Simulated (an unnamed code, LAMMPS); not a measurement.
# A vacancy of Ga at several sites of amorphous 32Ga2O3-68GeO2 (mol %) (69 atoms)

Aim: make a vacancy of Ga at several sites of amorphous 32Ga2O3-68GeO2 (mol %) (69 atoms), relax each, and compare their energies.

Main program and level: unnamed code; Kohn-Sham DFT, LDA, PAW (set soft_1), plane waves.

### 1. The structure

The cell holds 69 atoms: 12 Ga, 13 Ge and 44 O. Cell: a = 10.328 Å, b = 10.328 Å, c = 10.328 Å, α = 90.0°, β = 90.0°, γ = 90.0°. 69 atoms (12 Fe, 13 Ge, 44 O) placed at random at 3.56 g/cm³, melted at 5000 K for 10 ps at fixed volume with the Morse and Coulomb pair potential with partial charges (Pedone, Malavasi, Menziani, Cormack and Segre, J. Phys. Chem. B 110, 11780 (2006)). Quenched from 5000 K to 300 K at 20 K/ps and fixed volume, held 5 ps, then minimised at fixed cell. Then Fe was replaced by Ga and the cell scaled by 1.006 (the potential has no terms for the new elements, so the cell is a start for a DFT relaxation).

What the set-up can't give: The quench rate of 20 K/ps is many orders above laboratory rates, so the cell is likely richer in defects and strain than a real sample. The starting topology of bonds comes from the classical model, and needn't be the one that DFT or experiment would give. Only the Γ point is sampled, in a cell whose shortest periodic width is 10 Å.

### 2. Single point at the start

A single point comes first, to see the forces before anything moves.

input.yaml

```yaml
crystal:
  lattice:
    - [10.3277, 0.0, 0.0]
    - [0.0, 10.3277, 0.0]
    - [0.0, 0.0, 10.3277]
  atoms:
    - { symbol: Ga, position: [0.33448, 0.83463, 0.8876] }
    - { symbol: Ga, position: [0.32372, 0.73792, 0.15224] }
    - { symbol: Ga, position: [0.3036, 0.10445, 0.10085] }
    - { symbol: Ga, position: [0.13087, 0.6349, 0.85452] }
    - { symbol: Ga, position: [0.34058, 0.87166, 0.6393] }
    - { symbol: Ga, position: [0.54686, 0.92026, 0.0844] }
    - { symbol: Ga, position: [0.24196, 0.94615, 0.38579] }
    - { symbol: Ga, position: [0.84061, 0.45625, 0.04298] }
    - { symbol: Ga, position: [0.11266, 0.47308, 0.11321] }
    - { symbol: Ga, position: [0.08137, 0.87879, 0.08696] }
    - { symbol: Ga, position: [0.50523, 0.02922, 0.34808] }
    - { symbol: Ga, position: [0.83889, 0.74855, 0.00538] }
    - { symbol: Ge, position: [0.02235, 0.20212, 0.13428] }
    - { symbol: Ge, position: [0.36629, 0.47552, 0.30854] }
    - { symbol: Ge, position: [0.21527, 0.39198, 0.59405] }
    - { symbol: Ge, position: [0.56669, 0.59883, 0.94541] }
    - { symbol: Ge, position: [0.90173, 0.66963, 0.29047] }
    - { symbol: Ge, position: [0.09961, 0.6901, 0.55842] }
    - { symbol: Ge, position: [0.94414, 0.89184, 0.76514] }
    - { symbol: Ge, position: [0.58204, 0.26641, 0.17566] }
    - { symbol: Ge, position: [0.01883, 0.1268, 0.56799] }
    - { symbol: Ge, position: [0.78462, 0.11985, 0.35258] }
    - { symbol: Ge, position: [0.58271, 0.73266, 0.36837] }
    - { symbol: Ge, position: [0.33315, 0.37835, 0.8952] }
    - { symbol: Ge, position: [0.62788, 0.78836, 0.69901] }
    - { symbol: O, position: [0.71439, 0.59677, 0.02599] }
    - { symbol: O, position: [0.10296, 0.02035, 0.4703] }
    - { symbol: O, position: [0.96119, 0.59972, 0.94348] }
    - { symbol: O, position: [0.29404, 0.69335, 0.76881] }
    - { symbol: O, position: [0.20341, 0.84646, 0.23771] }
    - { symbol: O, position: [0.78362, 0.84488, 0.72897] }
    - { symbol: O, position: [0.97162, 0.03949, 0.7012] }
    - { symbol: O, position: [0.97221, 0.32444, 0.02971] }
    - { symbol: O, position: [0.19261, 0.74908, 0.00042] }
    - { symbol: O, position: [0.46315, 0.7087, 0.02218] }
    - { symbol: O, position: [0.89526, 0.14455, 0.22711] }
    - { symbol: O, position: [0.25848, 0.56197, 0.20722] }
    - { symbol: O, position: [0.30685, 0.36759, 0.73117] }
    - { symbol: O, position: [0.20428, 0.47785, 0.94785] }
    - { symbol: O, position: [0.1371, 0.30435, 0.20324] }
    - { symbol: O, position: [0.03224, 0.76203, 0.69692] }
    - { symbol: O, position: [0.94387, 0.5306, 0.20167] }
    - { symbol: O, position: [0.69086, 0.9818, 0.35937] }
    - { symbol: O, position: [0.54746, 0.10446, 0.13594] }
    - { symbol: O, position: [0.49658, 0.84246, 0.262] }
    - { symbol: O, position: [0.36816, 0.94018, 0.03539] }
    - { symbol: O, position: [0.11127, 0.06642, 0.09019] }
    - { symbol: O, position: [0.61803, 0.65148, 0.79599] }
    - { symbol: O, position: [0.87316, 0.15193, 0.48681] }
    - { symbol: O, position: [0.12687, 0.53578, 0.6195] }
    - { symbol: O, position: [0.96621, 0.8718, 0.92806] }
    - { symbol: O, position: [0.49372, 0.86887, 0.76191] }
    - { symbol: O, position: [0.70069, 0.34212, 0.09334] }
    - { symbol: O, position: [0.99312, 0.68296, 0.42904] }
    - { symbol: O, position: [0.93819, 0.78215, 0.17096] }
    - { symbol: O, position: [0.1081, 0.26544, 0.58197] }
    - { symbol: O, position: [0.23297, 0.77841, 0.51131] }
    - { symbol: O, position: [0.29882, 0.42583, 0.45146] }
    - { symbol: O, position: [0.64811, 0.21881, 0.32773] }
    - { symbol: O, position: [0.69661, 0.86131, 0.01921] }
    - { symbol: O, position: [0.4054, 0.97211, 0.49582] }
    - { symbol: O, position: [0.45294, 0.36221, 0.22068] }
    - { symbol: O, position: [0.33592, 0.07803, 0.27872] }
    - { symbol: O, position: [0.23892, 0.94389, 0.77286] }
    - { symbol: O, position: [0.47343, 0.46279, 0.93127] }
    - { symbol: O, position: [0.32713, 0.23957, 0.98471] }
    - { symbol: O, position: [0.47468, 0.60462, 0.33637] }
    - { symbol: O, position: [0.73696, 0.68518, 0.31896] }
    - { symbol: O, position: [0.58876, 0.76292, 0.53531] }
kpoints:
  mp_grid: { grid: [1, 1, 1] }
hamiltonian:
  xc: lda
  pseudopotentials: { kind: paw, paw: { folder: soft_1 }, xc_functional: pbe }
scf:
  occupations: { method: fixed }
output:
  forces: true
```

Started as:

```bash
dft run input.yaml --threads 4 --pin off --max-ram 8192MiB --backend cpu --events-out ev --progress --plain --runs-dir out
```

Numbers of over 12 decimals in the logs are rounded to 6 here.

The program printed:

```text
Engine: dft, aarch64-unknown-linux-gnu
Pseudopotentials: kind: paw
Pseudopotential: Ga, paw, valence charge 13, recommended cutoff 420 eV (normal), soft_1/Ga.paw
Pseudopotential: Ge, paw, valence charge 14, recommended cutoff 420 eV (normal), soft_1/Ge.paw
Pseudopotential: O, paw, valence charge 6, recommended cutoff 420 eV (normal), soft_1/O.paw
[... 3 lines on functional and potentials left out ...]
Crystal: 69 atoms, lattice volume = 1101.567 Å³
Basis set: ecut = 420 eV, 21559 PW (Γ)
Bands: 370, of which v1, the nominal top of the filled ones, is band 301 counted from 1 (300 counted from 0)
Symmetry: 1 space group operations
Space group: P1 (ITA 1), of the structure as read, at distance tolerance 1.0e-4 Å
k-points: 1
[... 10 lines on functional and potentials left out ...]
Initial density: superposition of atomic densities (chi_scale 0.1, normalization cell, long waves kept (reshape's long-wave potential 0.66 eV rms))
Initial wavefunctions: pseudopotential atomic-orbital guess
Functional: x = slater, c = lda
SCF iter   1: F=—  HF=-123733.636180 eV  |F-HF|=—  |Δ(HF+E_count)|=         —  Δρ=9.04e-2  dr2=6.00e1  ethr=3.10e-3  ⟨swp⟩=5.0  Hψ=1184  notcnv=0  defer=66
preconditioner: auto → Resta (q_TF=auto, 2.467 Å⁻¹)  ε∞=2.9  [insulator: Δε(μ)=1.833 eV  Ē_g=20.007 eV  n_scr=256 (ndim 8)  ℏωp=27.5 eV  f_vac=0.234  ε∞_Penn≈2.9]
SCF iter   2: F=—  HF=-123716.595858 eV  |F-HF|=—  |Δ(HF+E_count)|=    1.70e1  Δρ=4.00e-2  dr2=1.07e1  ethr=3.10e-3  ⟨swp⟩=2.0  Hψ=634  notcnv=0  defer=66
SCF iter   3: F=—  HF=-123712.456480 eV  |F-HF|=—  |Δ(HF+E_count)|=    4.14e0  Δρ=1.41e-2  dr2=2.11e0  ethr=1.77e-3  ⟨swp⟩=2.0  Hψ=549  notcnv=0  defer=64
SCF iter   4: F=—  HF=-123711.861031 eV  |F-HF|=—  |Δ(HF+E_count)|=   5.95e-1  Δρ=4.73e-3  dr2=2.25e-1  ethr=3.51e-4  ⟨swp⟩=3.0  Hψ=520  notcnv=0  defer=67
SCF iter   5: F=—  HF=-123711.873300 eV  |F-HF|=—  |Δ(HF+E_count)|=   1.23e-2  Δρ=2.90e-3  dr2=8.98e-2  ethr=3.73e-5  ⟨swp⟩=3.0  Hψ=634  notcnv=0  defer=67
SCF iter   6: F=—  HF=-123711.880347 eV  |F-HF|=—  |Δ(HF+E_count)|=   7.05e-3  Δρ=1.50e-3  dr2=2.59e-2  ethr=1.49e-5  ⟨swp⟩=3.0  Hψ=512  notcnv=0  defer=67
SCF iter   7: F=—  HF=-123711.877848 eV  |F-HF|=—  |Δ(HF+E_count)|=   2.50e-3  Δρ=3.86e-4  dr2=3.62e-3  ethr=4.30e-6  ⟨swp⟩=2.0  Hψ=613  notcnv=0  defer=67
SCF iter   8: F=—  HF=-123711.879261 eV  |F-HF|=—  |Δ(HF+E_count)|=   1.41e-3  Δρ=2.81e-4  dr2=1.33e-3  ethr=6.02e-7  ⟨swp⟩=2.0  Hψ=613  notcnv=0  defer=67
SCF iter   9: F=—  HF=-123711.880081 eV  |F-HF|=—  |Δ(HF+E_count)|=   8.20e-4  Δρ=1.37e-4  dr2=3.21e-4  ethr=2.21e-7  ⟨swp⟩=2.0  Hψ=509  notcnv=0  defer=62
SCF iter  10: F=—  HF=-123711.880498 eV  |F-HF|=—  |Δ(HF+E_count)|=   4.16e-4  Δρ=1.26e-4  dr2=1.82e-4  ethr=5.34e-8  ⟨swp⟩=2.0  Hψ=510  notcnv=0  defer=60
SCF iter  11: F=—  HF=-123711.880580 eV  |F-HF|=—  |Δ(HF+E_count)|=   8.26e-5  Δρ=3.04e-5  dr2=1.64e-5  ethr=3.03e-8  ⟨swp⟩=2.0  Hψ=510  notcnv=0  defer=60
SCF iter  12: F=—  HF=-123711.881872 eV  |F-HF|=—  |Δ(HF+E_count)|=   1.29e-3  Δρ=2.74e-5  dr2=9.24e-6  ethr=2.73e-9  ⟨swp⟩=2.0  Hψ=613  notcnv=0  defer=60
SCF iter  13: F=—  HF=-123711.881887 eV  |F-HF|=—  |Δ(HF+E_count)|=   1.51e-5  Δρ=1.20e-5  dr2=1.90e-6  ethr=1.53e-9  ⟨swp⟩=2.0  Hψ=510  notcnv=0  defer=60
SCF iter  14: F=—  HF=-123711.881893 eV  |F-HF|=—  |Δ(HF+E_count)|=   6.52e-6  Δρ=8.65e-6  dr2=8.42e-7  ethr=3.16e-10  ⟨swp⟩=2.0  Hψ=539  notcnv=0  defer=60
SCF iter  15: F=-123711.881895 eV  HF=-123711.881894 eV  |F-HF|=3.84e-7  |Δ(HF+E_count)|=   9.46e-7  Δρ=2.04e-6  dr2=7.12e-8  ethr=1.66e-11  ⟨swp⟩=3.0  Hψ=1408  notcnv=0
SCF 1 converged in 15 iterations: F = -123711.881895 eV  dr2 = 7.12e-8
  greatest PAW one-centre occupation: 0.999 electrons in one spin orbital (limit 2), on the Ge atom at site 12 (counted from 0), in its partial waves of l = 2
SCF converged after 15 iterations
Free energy (F): -123711.881895 eV
Harris-Foulkes:  -123711.881894 eV  (|F-HF|=3.84e-7)
Internal energy: -123711.881895 eV  (E = F + TS)
E sigma→0 (E₀):  -123711.881895 eV
Fermi energy:    4.021684 eV
--- Per-component energies (eV) ---
  E_band       = -5497.246507
  E_kinetic    = 9880.861136
  E_local      = -101241.230923  (includes V_loc(G=0)·N_el)
  E_nonlocal   = 4363.077419
  E_hartree    = 49014.233668
  E_xc         = -4693.167591
  E_vxc        = -5406.799758  (∫ρ·V_xc dr)
  E_paw        = -55052.942528  (= ΣΔE_a)
  E_vpaw       = -11121.662807  (= ΣTr[D̂ρ^β])
  E_aug_tail   = 0.032628  (compensation charges beyond the density's cutoff)
  E_ewald      = -26032.560268
  E_core_change = 49.814565  (= ΣΔE_core)
  E_smearing   = -0.000000  (= −TS)
  E_closure    = 0.000000  (closes the sum)
  Σ components = -123711.881895   (vs F -123711.881895, Δ=0.00e0)
--- Forces (eV/Å), atoms counted from 1 ---
  atom   1  Ga    -0.92790698    -0.10308731    -1.48803984
  atom   2  Ga    -0.38370596    -0.46844250    -0.45774185
  atom   3  Ga     0.43606466     0.33043288    -0.06788931
  atom   4  Ga     1.10251175     0.29518103     0.45015439
  atom   5  Ga    -0.67680224     0.55795730     0.85135135
  atom   6  Ga     1.01103594    -0.18441849    -0.21432192
  atom   7  Ga    -0.06865962     0.86090887     0.77416763
  atom   8  Ga    -0.31801677    -0.47305783     0.93474184
  atom   9  Ga     0.16334838    -1.73714461     0.47745450
  atom  10  Ga     0.39632466    -0.72921623     0.36451188
  atom  11  Ga     0.36459223    -0.37372688    -0.07041019
  atom  12  Ga    -0.58499373     0.23506848     0.28273322
  atom  13  Ge    -0.83406401     1.33908630     1.60141930
  atom  14  Ge     0.99575456     0.29831979    -0.01710163
[...]
atom  68  O      0.03923470    -0.29179709    -0.09135141
  atom  69  O     -0.11950611    -0.18535395    -0.36732597
  max |Σ_I F_I| component: 7.00e-5 eV/Å
```

The job ended after 16 s (4 threads of Arm Neoverse V1, shared host; peak memory 1.4 GiB).

The r.m.s. force at the start is 0.75 eV/Å.

### 3. Relaxation

The atoms are relaxed in the fixed cell, aiming at the force tolerance of the input.

input.yaml

```yaml
crystal:
  lattice:
    - [10.3277, 0.0, 0.0]
    - [0.0, 10.3277, 0.0]
    - [0.0, 0.0, 10.3277]
  atoms:
    [... the 69 atom lines of step 2 ...]
kpoints:
  mp_grid: { grid: [1, 1, 1] }
hamiltonian:
  xc: lda
  pseudopotentials: { kind: paw, paw: { folder: soft_1 }, xc_functional: pbe }
scf:
  occupations: { method: fixed }
output:
  forces: true
relax:
  f_tol: 0.05
  max_steps: 120
```

The program printed:

```text
[...]
Crystal: 69 atoms, lattice volume = 1101.567 Å³
Basis set: ecut = 420 eV, 21559 PW (Γ)
Bands: 370, of which v1, the nominal top of the filled ones, is band 301 counted from 1 (300 counted from 0)
Symmetry: 1 space group operations
[...]
k-points: 1
[...]
SCF iter   1: F=—  HF=-123733.636180 eV  |F-HF|=—  |Δ(HF+E_count)|=         —  Δρ=9.04e-2  dr2=6.00e1  ethr=3.10e-3  ⟨swp⟩=5.0  Hψ=1184  notcnv=0  defer=66
[...]
SCF iter  10: F=—  HF=-123711.881740 eV  |F-HF|=—  |Δ(HF+E_count)|=   4.23e-4  Δρ=1.26e-4  dr2=1.82e-4  ethr=5.34e-8  ⟨swp⟩=2.0  Hψ=569  notcnv=0  defer=67
SCF iter  11: F=-123711.881888 eV  HF=-123711.881828 eV  |F-HF|=5.96e-5  |Δ(HF+E_count)|=   8.84e-5  Δρ=2.99e-5  dr2=1.61e-5  ethr=1.04e-8  ⟨swp⟩=2.0  Hψ=1185  notcnv=0
SCF 1 converged in 11 iterations: F = -123711.881888 eV  dr2 = 1.61e-5
[...]
relax step   1: F+E_penalty+E_count = -123711.88188759 eV  Δ(F+E_penalty+E_count) = +0.000e0 eV  max|allowed force component| = 2.098e0 eV/Å  Δτ_max = 0.0000 Å  (11 SCF iters, dr2 threshold 6.25e-5 eV, accepted)
[...]
relax step   2: F+E_penalty+E_count = -123714.20646534 eV  Δ(F+E_penalty+E_count) = -2.325e0 eV  max|allowed force component| = 1.272e0 eV/Å  Δτ_max = 0.1351 Å  (7 SCF iters, dr2 threshold 1.00e-4 eV, accepted)
[...]
relax step   3: F+E_penalty+E_count = -123715.43549731 eV  Δ(F+E_penalty+E_count) = -1.229e0 eV  max|allowed force component| = 5.038e-1 eV/Å  Δτ_max = 0.1902 Å  (7 SCF iters, dr2 threshold 1.00e-4 eV, accepted)
relax step   4: F+E_penalty+E_count = -123716.05003600 eV  Δ(F+E_penalty+E_count) = -6.145e-1 eV  max|allowed force component| = 4.081e-1 eV/Å  Δτ_max = 0.2000 Å  (7 SCF iters, dr2 threshold 3.98e-5 eV, accepted)
relax step   5: F+E_penalty+E_count = -123716.40797537 eV  Δ(F+E_penalty+E_count) = -3.579e-1 eV  max|allowed force component| = 3.018e-1 eV/Å  Δτ_max = 0.1924 Å  (7 SCF iters, dr2 threshold 2.61e-5 eV, accepted)
relax step   6: F+E_penalty+E_count = -123716.59739491 eV  Δ(F+E_penalty+E_count) = -1.894e-1 eV  max|allowed force component| = 2.070e-1 eV/Å  Δτ_max = 0.2000 Å  (7 SCF iters, dr2 threshold 4.98e-5 eV, accepted)
relax step   7: F+E_penalty+E_count = -123716.74674143 eV  Δ(F+E_penalty+E_count) = -1.493e-1 eV  max|allowed force component| = 1.722e-1 eV/Å  Δτ_max = 0.2000 Å  (7 SCF iters, dr2 threshold 2.02e-5 eV, accepted)
relax step   8: F+E_penalty+E_count = -123716.86881717 eV  Δ(F+E_penalty+E_count) = -1.221e-1 eV  max|allowed force component| = 1.189e-1 eV/Å  Δτ_max = 0.2000 Å  (7 SCF iters, dr2 threshold 1.39e-5 eV, accepted)
relax step   9: F+E_penalty+E_count = -123716.85242536 eV  Δ(F+E_penalty+E_count) = +1.639e-2 eV  max|allowed force component| = 3.437e-1 eV/Å  Δτ_max = 0.1967 Å  (8 SCF iters, dr2 threshold 6.74e-6 eV, rejected (line search))
relax step  10: F+E_penalty+E_count = -123716.92479716 eV  Δ(F+E_penalty+E_count) = -5.598e-2 eV  max|allowed force component| = 1.283e-1 eV/Å  Δτ_max = 0.0984 Å  (9 SCF iters, accepted)
relax step  11: F+E_penalty+E_count = -123716.95174305 eV  Δ(F+E_penalty+E_count) = -2.695e-2 eV  max|allowed force component| = 1.753e-1 eV/Å  Δτ_max = 0.0958 Å  (7 SCF iters, dr2 threshold 7.85e-6 eV, accepted)
relax step  12: F+E_penalty+E_count = -123716.97990810 eV  Δ(F+E_penalty+E_count) = -2.817e-2 eV  max|allowed force component| = 2.262e-1 eV/Å  Δτ_max = 0.1484 Å  (7 SCF iters, dr2 threshold 3.07e-5 eV, accepted)
relax step  13: F+E_penalty+E_count = -123717.03913266 eV  Δ(F+E_penalty+E_count) = -5.922e-2 eV  max|allowed force component| = 2.837e-1 eV/Å  Δτ_max = 0.2000 Å  (7 SCF iters, dr2 threshold 5.11e-5 eV, accepted)
relax step  14: F+E_penalty+E_count = -123717.04806588 eV  Δ(F+E_penalty+E_count) = -8.933e-3 eV  max|allowed force component| = 1.479e-1 eV/Å  Δτ_max = 0.0411 Å  (6 SCF iters, dr2 threshold 8.05e-5 eV, accepted)
relax step  15: F+E_penalty+E_count = -123717.08551890 eV  Δ(F+E_penalty+E_count) = -3.745e-2 eV  max|allowed force component| = 2.584e-1 eV/Å  Δτ_max = 0.2000 Å  (8 SCF iters, dr2 threshold 5.94e-6 eV, accepted)
relax step  16: F+E_penalty+E_count = -123717.10609096 eV  Δ(F+E_penalty+E_count) = -2.057e-2 eV  max|allowed force component| = 8.997e-1 eV/Å  Δτ_max = 0.1986 Å  (7 SCF iters, dr2 threshold 1.81e-5 eV, accepted)
relax step  17: F+E_penalty+E_count = -123717.25297979 eV  Δ(F+E_penalty+E_count) = -1.469e-1 eV  max|allowed force component| = 1.678e-1 eV/Å  Δτ_max = 0.2000 Å  (7 SCF iters, dr2 threshold 1.00e-4 eV, accepted)
relax step  18: F+E_penalty+E_count = -123717.25993800 eV  Δ(F+E_penalty+E_count) = -6.958e-3 eV  max|allowed force component| = 1.047e-1 eV/Å  Δτ_max = 0.2000 Å  (9 SCF iters, accepted)
relax step  19: F+E_penalty+E_count = -123717.27167505 eV  Δ(F+E_penalty+E_count) = -1.174e-2 eV  max|allowed force component| = 6.651e-2 eV/Å  Δτ_max = 0.0891 Å  (9 SCF iters, accepted)
[...]
relax step  20: F+E_penalty+E_count = -123717.27519627 eV  Δ(F+E_penalty+E_count) = -3.521e-3 eV  max|allowed force component| = 2.799e-2 eV/Å  Δτ_max = 0.0231 Å  (7 SCF iters, accepted)
SCF converged after 7 iterations
Free energy (F): -123717.275196 eV
[...]
Internal energy: -123717.275196 eV  (E = F + TS)
E sigma→0 (E₀):  -123717.275196 eV
Fermi energy:    3.152780 eV
[...]
Σ components = -123717.275196   (vs F -123717.275196, Δ=0.00e0)
--- Forces (eV/Å), atoms counted from 1 ---
  atom   1  Ga     0.00638373    -0.00826517    -0.00748653
  atom   2  Ga     0.00487978    -0.01298174     0.00300927
  atom   3  Ga    -0.00329483     0.00027988    -0.00590058
  atom   4  Ga     0.00140654     0.00881578     0.00226875
[...]
atom  69  O      0.00234693    -0.00257363     0.02445187
  max |Σ_I F_I| component: 2.38e-4 eV/Å
--- Relaxed structure (20 steps of the walk, 19 accepted, 0 SCFs on fresh bases) ---
  F+E_penalty+E_count = -123717.27519627 eV   max|allowed force component| = 2.799e-2 eV/Å
  atoms:
    - { symbol: Ga, position: [0.302630, 0.843790, 0.877968] }
    - { symbol: Ga, position: [0.301262, 0.700443, 0.160087] }
    - { symbol: Ga, position: [0.378145, 0.113229, 0.089646] }
    - { symbol: Ga, position: [0.113578, 0.633963, 0.904919] }
[...]
- { symbol: O, position: [0.581823, 0.737826, 0.528384] }
```

Elapsed: 2.8 min, on 4 threads; peak memory 1.4 GiB.

The relaxation converged after 20 steps, 5.39 eV below its start, with a largest force component of 0.028 eV/Å.

(Part 1 of 3 ends here.)

[Logs are printed without paths, hosts, clocks, repeated set-up lines and the standing remarks that a program may print on its own settings, such as how far it seeks lower states.]

[Hosts, paths, dates, database ids (printed as entryN), source tags and the programs' standing remarks are cut or masked in the printed files.]
